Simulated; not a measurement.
# Collinear magnetic orders of Mn2N

Does Mn2N prefer parallel or opposed moments?

Program: an electronic-structure code. Level of theory: PBEsol with U = 4 eV on Mn d; plane-wave spin-polarised DFT, collinear, PAW, self-consistent single point; PAW set soft_1. Results are calculated unless marked as measured.

Most raw output is cut from this account.

**1. The starting structure**

The structure is trigonal, space group P-3m1 (No. 164). The conventional cell has a = 2.824 Å, b = 2.824 Å, c = 4.402 Å, α = 90.00°, β = 90.00°, γ = 120.00°. Nearest to Mn lie 3 N at 1.98 Å. Nearest to N lie 6 Mn at 1.98 Å. Farther neighbours and most contacts between anions are not listed.

As a file:

```
Mn N
1.0
     2.82427    0.00000    0.00000
    -1.41214    2.44589    0.00000
     0.00000    0.00000    4.40167
Mn N
2 1
Direct
  0.33333 0.66667 0.24516
  0.66667 0.33333 0.75484
  0.00000 0.00000 0.50000
```

**2. Start 1: ferro ++**

The first start has every moment pointing the same way.

The input, input.yaml:

```yaml
crystal:
  lattice:
    - [2.8242717409, 0.0, 0.0]
    - [-1.4121358704, 2.4458910748, 0.0]
    - [0.0, 0.0, 4.401665]
  atoms:
    - { symbol: Mn, position: [0.33333333, 0.66666667, 0.245161], spin: 4.5 }
    - { symbol: Mn, position: [0.66666667, 0.33333333, 0.754839], spin: 4.5 }
    - { symbol: "N", position: [0.0, 0.0, 0.5] }
magnetization:
  spin_polarized: true
kpoints:
  mp_grid: { grid: [12, 12, 6] }
hamiltonian:
  xc: pbesol
  hubbard:
    sites: [{ species: Mn, l: d, u_eff: 4.0 }]
    projectors: ortho-atomic
  pseudopotentials: { kind: paw, paw: { folder: soft_1 }, xc_functional: pbe }
scf:
  occupations: { method: fermi_dirac, width: 0.05 }
checkpoint:
  write: ground.run
  compress: false
  write_wavefunctions: false
  write_every: 100000
```

The run is started by

```bash
$ dft run input.yaml --threads 4 --pin off --max-ram 8192MiB --backend cpu --events-out ev --progress --plain --runs-dir out
```

It took 5.4 s on 4 threads of Arm Neoverse V1, shared host; peak memory 0.44 GiB; 19 s of CPU time.

Site moment by atom:

| atom | site moment (μB) |
| --- | --- |
| Mn1 | 3.20 |
| Mn2 | 3.20 |
| N3 | -0.17 |

The run ends ferromagnetic, with moments up to 3.20 μB.

**3. Start 2: antiferro +−**

Now an order with opposed moments, at the same cutoff and smearing.

To compare like with like, the orbital state of the lowest run so far is carried over.

The input, input.yaml:

```yaml
crystal:
  lattice:
    - [2.8242717409, 0.0, 0.0]
    - [-1.4121358704, 2.4458910748, 0.0]
    - [0.0, 0.0, 4.401665]
  atoms:
    - { symbol: Mn, position: [0.33333333, 0.66666667, 0.245161], spin: 4.5 }
    - { symbol: Mn, position: [0.66666667, 0.33333333, 0.754839], spin: -4.5 }
    - { symbol: "N", position: [0.0, 0.0, 0.5] }
magnetization:
  spin_polarized: true
kpoints:
  mp_grid: { grid: [12, 12, 6] }
hamiltonian:
  xc: pbesol
  hubbard:
    occupation_matrices:
      a0_more:
        matrix:
          - [0.9839, 0.0, 0.0, 0.0, 0.0]
          - [0.0, 0.8977, 0.0, 0.0, 0.0665]
          - [0.0, 0.0, 0.8977, 0.0665, 0.0]
          - [0.0, 0.0, 0.0665, 0.9335, 0.0]
          - [0.0, 0.0665, 0.0, 0.0, 0.9335]
      a0_less:
        matrix:
          - [0.1616, 0.0, 0.0, 0.0, 0.0]
          - [0.0, 0.1958, 0.0, 0.0, -0.0743]
          - [0.0, 0.0, 0.1958, -0.0743, 0.0]
          - [0.0, 0.0, -0.0743, 0.1919, 0.0]
          - [0.0, -0.0743, 0.0, 0.0, 0.1919]
      a1_more:
        matrix:
          - [0.9839, 0.0, 0.0, 0.0, 0.0]
          - [0.0, 0.8977, 0.0, 0.0, 0.0665]
          - [0.0, 0.0, 0.8977, 0.0665, 0.0]
          - [0.0, 0.0, 0.0665, 0.9335, 0.0]
          - [0.0, 0.0665, 0.0, 0.0, 0.9335]
      a1_less:
        matrix:
          - [0.1616, 0.0, 0.0, 0.0, 0.0]
          - [0.0, 0.1958, 0.0, 0.0, -0.0743]
          - [0.0, 0.0, 0.1958, -0.0743, 0.0]
          - [0.0, 0.0, -0.0743, 0.1919, 0.0]
          - [0.0, -0.0743, 0.0, 0.0, 0.1919]
    sites:
      - { site: 0, l: d, u_eff: 4.0, starting_ns: [{ spin: up, occupation_matrix: a0_more }, { spin: down, occupation_matrix: a0_less }] }
      - { site: 1, l: d, u_eff: 4.0, starting_ns: [{ spin: up, occupation_matrix: a1_less }, { spin: down, occupation_matrix: a1_more }] }
    projectors: ortho-atomic
  pseudopotentials: { kind: paw, paw: { folder: soft_1 }, xc_functional: pbe }
scf:
  occupations: { method: fermi_dirac, width: 0.05 }
  lower_state_search: "off"
checkpoint:
  write: ground.run
  compress: false
  write_wavefunctions: false
  write_every: 100000
output:
  write_density: true
  write_potential: true
  elf: true
  volumetric_format: npy
```

The job ended after 9.5 s (4 threads; peak memory 0.47 GiB).

Site moment by atom:

| atom | site moment (μB) |
| --- | --- |
| Mn1 | 3.32 |
| Mn2 | -3.32 |
| N3 | 0.00 |

The run ends antiferromagnetic, with moments up to 3.32 μB, 138 meV an atom below the first run in free energy.

Spin density in the ac plane at fractional y = 0.000, with atoms of N within 0.2 Å of it.

Ten even steps from '_' (-0.34 e/Å³) to '@' (0.34 e/Å³):
```
==============================
============--------==========
========------::::------======
========--::::....::::--======
========--::..____..::--======
++++====--::..____..::--====++
++++++====--..____..--====++++
++++++++==--::::::::--==++++++
****++++++==--------==++++++**
##****++++============++++****
****++++++============++++++**
----======++++++++++++======--
::----====++++++++++++====----
----======++********++======--
========++**########**++======
======++++**%%@@@@%%**++++====
====++++**##%%@@@@%%##**++++==
++++++++**##%%@@@@%%##**++++++
++++++++**####%%%%####**++++++
++++++++******####******++++++
++++++++++++********++++++++++
++++++++++++++++++++++++++++++
======++++====++==++++====++++
```
Columns run along a (2.8 Å), rows up along c (4.4 Å). Atoms in or near the plane, at fractional coordinates: N at (0.00, 0.50).

Valence density in the ac plane at fractional y = 0.000, with atoms of N within 0.2 Å of it. It is the smooth field of the valence electrons, not physical close to the nuclei.

Ten even steps from '_' (0.1 e/Å³) to '@' (3.5 e/Å³):
```
______________________________
______________________________
______________....____________
____________........__________
____________..::::..__________
__________....::::....________
......______........______....
--::::....____....____....::::
**++==::..____________..::==++
@@@@##==::..________..::==##@@
@@@@%%++::..________..::++%%@@
@@@@%%++::..________..::++%%@@
@@@@##==::..________..::==##@@
**++==::..____________..::==++
--::::....____....____....::::
......______........______....
__________....::::....________
____________..::::..__________
____________........__________
______________....____________
______________________________
______________________________
______________________________
```
Columns run along a (2.8 Å), rows up along c (4.4 Å). Atoms in or near the plane, at fractional coordinates: N at (0.00, 0.50).

ELF in the ac plane at fractional y = 0.000, with atoms of N within 0.2 Å of it. It is the smooth field of the valence electrons, not physical close to the nuclei.

Ten even steps from '_' (0.04) to '@' (0.80):
```
::::::--------------------::::
::::::::::::::::::::::::::::::
............::::::::..........
::::........::::::::........::
--::::......::::::::......::::
++++--::....::::::::....::--++
%%##**==::....::::....::==**##
@@@@@@##--............--##@@@@
%%%%@@@@**--..____..--**@@@@%%
--++%%@@%%++::....::++@@@@%%++
__::##@@@@**--....--**@@@@##::
__::##@@@@**--....--**@@@@##::
--++%%@@@@++::....::++%%@@%%++
%%%%@@@@**--..____..--**@@@@%%
@@@@@@##--............--##@@@@
%%##**==::....::::....::==**##
++++--::....::::::::....::--++
--::::......::::::::......::::
::::........::::::::........::
............::::::::..........
::::::::::::::::::::::::::::::
::::::--------------------::::
::::----================----::
```
Columns run along a (2.8 Å), rows up along c (4.4 Å). Atoms in or near the plane, at fractional coordinates: N at (0.00, 0.50).

**4. Start 3: antiferro q=(0,0,1/2) +−+−**

Wavevectors q are in fractions of the reciprocal vectors of the first cell as typed.

To compare like with like, the orbital state of the lowest run so far is carried over.

This order needs a doubled cell of 6 atoms.

The input, input.yaml:

```yaml
crystal:
  lattice:
    - [2.8242717409, 0.0, 0.0]
    - [-1.4121358704, 2.4458910748, 0.0]
    - [0.0, 0.0, 8.80333]
  atoms:
    - { symbol: Mn, position: [0.33333333, 0.66666667, 0.1225805], spin: 4.5 }
    - { symbol: Mn, position: [0.33333333, 0.66666667, 0.6225805], spin: -4.5 }
    - { symbol: Mn, position: [0.66666667, 0.33333333, 0.3774195], spin: 4.5 }
    - { symbol: Mn, position: [0.66666667, 0.33333333, 0.8774195], spin: -4.5 }
    - { symbol: "N", position: [0.0, 0.0, 0.25] }
    - { symbol: "N", position: [0.0, 0.0, 0.75] }
magnetization:
  spin_polarized: true
kpoints:
  mp_grid: { grid: [12, 12, 3] }
hamiltonian:
  xc: pbesol
  hubbard:
    occupation_matrices:
      a0_more:
        matrix:
          - [0.9607, 0.0, 0.0, 0.0, 0.0]
          - [0.0, 0.9277, 0.0, 0.0, 0.0318]
          - [0.0, 0.0, 0.9277, 0.0318, 0.0]
          - [0.0, 0.0, 0.0318, 0.9555, 0.0]
          - [0.0, 0.0318, 0.0, 0.0, 0.9555]
      a0_less:
        matrix:
          - [0.0937, 0.0, 0.0, 0.0, 0.0]
          - [0.0, 0.1951, 0.0, 0.0, -0.101]
          - [0.0, 0.0, 0.1951, -0.101, 0.0]
          - [0.0, 0.0, -0.101, 0.1658, 0.0]
          - [0.0, -0.101, 0.0, 0.0, 0.1658]
      a1_more:
        matrix:
          - [0.9607, 0.0, 0.0, 0.0, 0.0]
          - [0.0, 0.9277, 0.0, 0.0, 0.0318]
          - [0.0, 0.0, 0.9277, 0.0318, 0.0]
          - [0.0, 0.0, 0.0318, 0.9555, 0.0]
          - [0.0, 0.0318, 0.0, 0.0, 0.9555]
      a1_less:
        matrix:
          - [0.0937, 0.0, 0.0, 0.0, 0.0]
          - [0.0, 0.1951, 0.0, 0.0, -0.101]
          - [0.0, 0.0, 0.1951, -0.101, 0.0]
          - [0.0, 0.0, -0.101, 0.1658, 0.0]
          - [0.0, -0.101, 0.0, 0.0, 0.1658]
    sites:
      - { site: 0, l: d, u_eff: 4.0, starting_ns: [{ spin: up, occupation_matrix: a0_more }, { spin: down, occupation_matrix: a0_less }] }
      - { site: 1, l: d, u_eff: 4.0, starting_ns: [{ spin: up, occupation_matrix: a0_less }, { spin: down, occupation_matrix: a0_more }] }
      - { site: 2, l: d, u_eff: 4.0, starting_ns: [{ spin: up, occupation_matrix: a1_more }, { spin: down, occupation_matrix: a1_less }] }
      - { site: 3, l: d, u_eff: 4.0, starting_ns: [{ spin: up, occupation_matrix: a1_less }, { spin: down, occupation_matrix: a1_more }] }
    projectors: ortho-atomic
  pseudopotentials: { kind: paw, paw: { folder: soft_1 }, xc_functional: pbe }
scf:
  occupations: { method: fermi_dirac, width: 0.05 }
  lower_state_search: "off"
checkpoint:
  write: ground.run
  compress: false
  write_wavefunctions: false
  write_every: 100000
```

Elapsed: 4.3 s, on 4 threads; peak memory 0.54 GiB.

Site moment by atom:

| atom | site moment (μB) |
| --- | --- |
| Mn1 | 3.32 |
| Mn2 | -3.32 |
| Mn3 | 3.32 |
| Mn4 | -3.32 |
| N5 | -0.08 |
| N6 | 0.08 |

The run ends antiferromagnetic, with moments up to 3.32 μB, 8.28 meV an atom below the first run in free energy.

**5. Start 4: antiferro q=(0,1/2,1/2) +−−+**

The density is converged from the given moments; the state reached depends on that start.

To compare like with like, the orbital state of the lowest run so far is carried over.

The cell is doubled to 6 atoms to hold this order.

This run holds the same structure in another cell (b 2.824 → 5.649 Å, c 8.803 → 5.230 Å, α 90.0 → 57.3°, β 90.0 → 105.7°).

input.yaml, as its differences from that of step 4:

```diff
@@ -3,11 +3,11 @@
     - [2.8242717409, 0.0, 0.0]
-    - [-1.4121358704, 2.4458910748, 0.0]
-    - [0.0, 0.0, 8.80333]
+    - [-2.8242717408, 4.8917821496, 0.0]
+    - [-1.4121358704, 2.4458910748, 4.401665]
   atoms:
-    - { symbol: Mn, position: [0.33333333, 0.66666667, 0.1225805], spin: 4.5 }
-    - { symbol: Mn, position: [0.33333333, 0.66666667, 0.6225805], spin: -4.5 }
-    - { symbol: Mn, position: [0.66666667, 0.33333333, 0.3774195], spin: 4.5 }
-    - { symbol: Mn, position: [0.66666667, 0.33333333, 0.8774195], spin: -4.5 }
-    - { symbol: "N", position: [0.0, 0.0, 0.25] }
-    - { symbol: "N", position: [0.0, 0.0, 0.75] }
+    - { symbol: Mn, position: [0.33333333, 0.210752835, 0.245161], spin: 4.5 }
+    - { symbol: Mn, position: [0.33333333, 0.710752835, 0.245161], spin: -4.5 }
+    - { symbol: Mn, position: [0.66666667, 0.789247165, 0.754839], spin: -4.5 }
+    - { symbol: Mn, position: [0.66666667, 0.289247165, 0.754839], spin: 4.5 }
+    - { symbol: "N", position: [0.0, 0.75, 0.5] }
+    - { symbol: "N", position: [0.0, 0.25, 0.5] }
 magnetization:
@@ -15,3 +15,3 @@
 kpoints:
-  mp_grid: { grid: [12, 12, 3] }
+  mp_grid: { grid: [12, 6, 12] }
 hamiltonian:
@@ -51,4 +51,4 @@
       - { site: 1, l: d, u_eff: 4.0, starting_ns: [{ spin: up, occupation_matrix: a0_less }, { spin: down, occupation_matrix: a0_more }] }
-      - { site: 2, l: d, u_eff: 4.0, starting_ns: [{ spin: up, occupation_matrix: a1_more }, { spin: down, occupation_matrix: a1_less }] }
-      - { site: 3, l: d, u_eff: 4.0, starting_ns: [{ spin: up, occupation_matrix: a1_less }, { spin: down, occupation_matrix: a1_more }] }
+      - { site: 2, l: d, u_eff: 4.0, starting_ns: [{ spin: up, occupation_matrix: a1_less }, { spin: down, occupation_matrix: a1_more }] }
+      - { site: 3, l: d, u_eff: 4.0, starting_ns: [{ spin: up, occupation_matrix: a1_more }, { spin: down, occupation_matrix: a1_less }] }
     projectors: ortho-atomic
```

The job ended after 18 s (4 threads; peak memory 1.3 GiB).

The run ends antiferromagnetic, with moments up to 3.36 μB, 236 meV an atom below the first run in free energy.

**6. Order 5, typed as antiferro q=(0,1/2,0) +−−+**

A self-consistent run from these starting moments shows which magnetic state they lead to.

To compare like with like, the orbital state of the lowest run so far is carried over.

This order needs a doubled cell of 6 atoms.

This run holds the same structure in another cell (c 5.230 → 4.402 Å, α 57.3 → 90.0°, β 105.7 → 90.0°).

The input, input.yaml:

```yaml
crystal:
  lattice:
    - [2.8242717409, 0.0, 0.0]
    - [-2.8242717408, 4.8917821496, 0.0]
    - [0.0, 0.0, 4.401665]
  atoms:
    - { symbol: Mn, position: [0.33333333, 0.333333335, 0.245161], spin: 4.5 }
    - { symbol: Mn, position: [0.33333333, 0.833333335, 0.245161], spin: -4.5 }
    - { symbol: Mn, position: [0.66666667, 0.166666665, 0.754839], spin: -4.5 }
    - { symbol: Mn, position: [0.66666667, 0.666666665, 0.754839], spin: 4.5 }
    - { symbol: "N", position: [0.0, 0.0, 0.5] }
    - { symbol: "N", position: [0.0, 0.5, 0.5] }
magnetization:
  spin_polarized: true
kpoints:
  mp_grid: { grid: [12, 6, 6] }
hamiltonian:
  xc: pbesol
  hubbard:
    occupation_matrices:
      a0_more:
        matrix:
          - [0.9786, 0.0, -0.0009, -0.007, 0.0]
          - [0.0, 0.9256, 0.0, 0.0, 0.0412]
          - [-0.0009, 0.0, 0.929, 0.0438, 0.0]
          - [-0.007, 0.0, 0.0438, 0.9506, 0.0]
          - [0.0, 0.0412, 0.0, 0.0, 0.9446]
      a0_less:
        matrix:
          - [0.1295, 0.0, 0.0091, 0.013, 0.0]
          - [0.0, 0.1819, 0.0, 0.0, -0.0705]
          - [0.0091, 0.0, 0.1843, -0.0831, 0.0]
          - [0.013, 0.0, -0.0831, 0.1413, 0.0]
          - [0.0, -0.0705, 0.0, 0.0, 0.1541]
      a1_more:
        matrix:
          - [0.9786, 0.0, -0.0009, -0.007, 0.0]
          - [0.0, 0.9256, 0.0, 0.0, 0.0412]
          - [-0.0009, 0.0, 0.929, 0.0438, 0.0]
          - [-0.007, 0.0, 0.0438, 0.9506, 0.0]
          - [0.0, 0.0412, 0.0, 0.0, 0.9446]
      a1_less:
        matrix:
          - [0.1295, 0.0, 0.0091, 0.013, 0.0]
          - [0.0, 0.1819, 0.0, 0.0, -0.0705]
          - [0.0091, 0.0, 0.1843, -0.0831, 0.0]
          - [0.013, 0.0, -0.0831, 0.1413, 0.0]
          - [0.0, -0.0705, 0.0, 0.0, 0.1541]
    sites:
      - { site: 0, l: d, u_eff: 4.0, starting_ns: [{ spin: up, occupation_matrix: a0_more }, { spin: down, occupation_matrix: a0_less }] }
      - { site: 1, l: d, u_eff: 4.0, starting_ns: [{ spin: up, occupation_matrix: a0_less }, { spin: down, occupation_matrix: a0_more }] }
      - { site: 2, l: d, u_eff: 4.0, starting_ns: [{ spin: up, occupation_matrix: a1_less }, { spin: down, occupation_matrix: a1_more }] }
      - { site: 3, l: d, u_eff: 4.0, starting_ns: [{ spin: up, occupation_matrix: a1_more }, { spin: down, occupation_matrix: a1_less }] }
    projectors: ortho-atomic
  pseudopotentials: { kind: paw, paw: { folder: soft_1 }, xc_functional: pbe }
scf:
  occupations: { method: fermi_dirac, width: 0.05 }
  lower_state_search: "off"
checkpoint:
  write: ground.run
  compress: false
  write_wavefunctions: false
  write_every: 100000
```

Run time: 11 s. Hardware: 4 threads; peak memory 0.86 GiB.

The run ends antiferromagnetic, with moments up to 3.41 μB, 324 meV an atom below the first run in free energy.

(Part 1 of 2 ends here.)

[Logs and program files are shortened in this print: banners, set-up blocks, solver, clock and traceback lines can be left out without a mark of their own.]

[Logs are printed without paths, hosts, clocks, repeated set-up lines and the standing remarks that a program may print on its own settings, such as how far it seeks lower states.]

[Hosts, paths, dates, database ids (printed as entryN), source tags and the programs' standing remarks are cut or masked in the printed files.]

[Where a cell is said to come from a database of computed structures, the database is the Materials Project.]
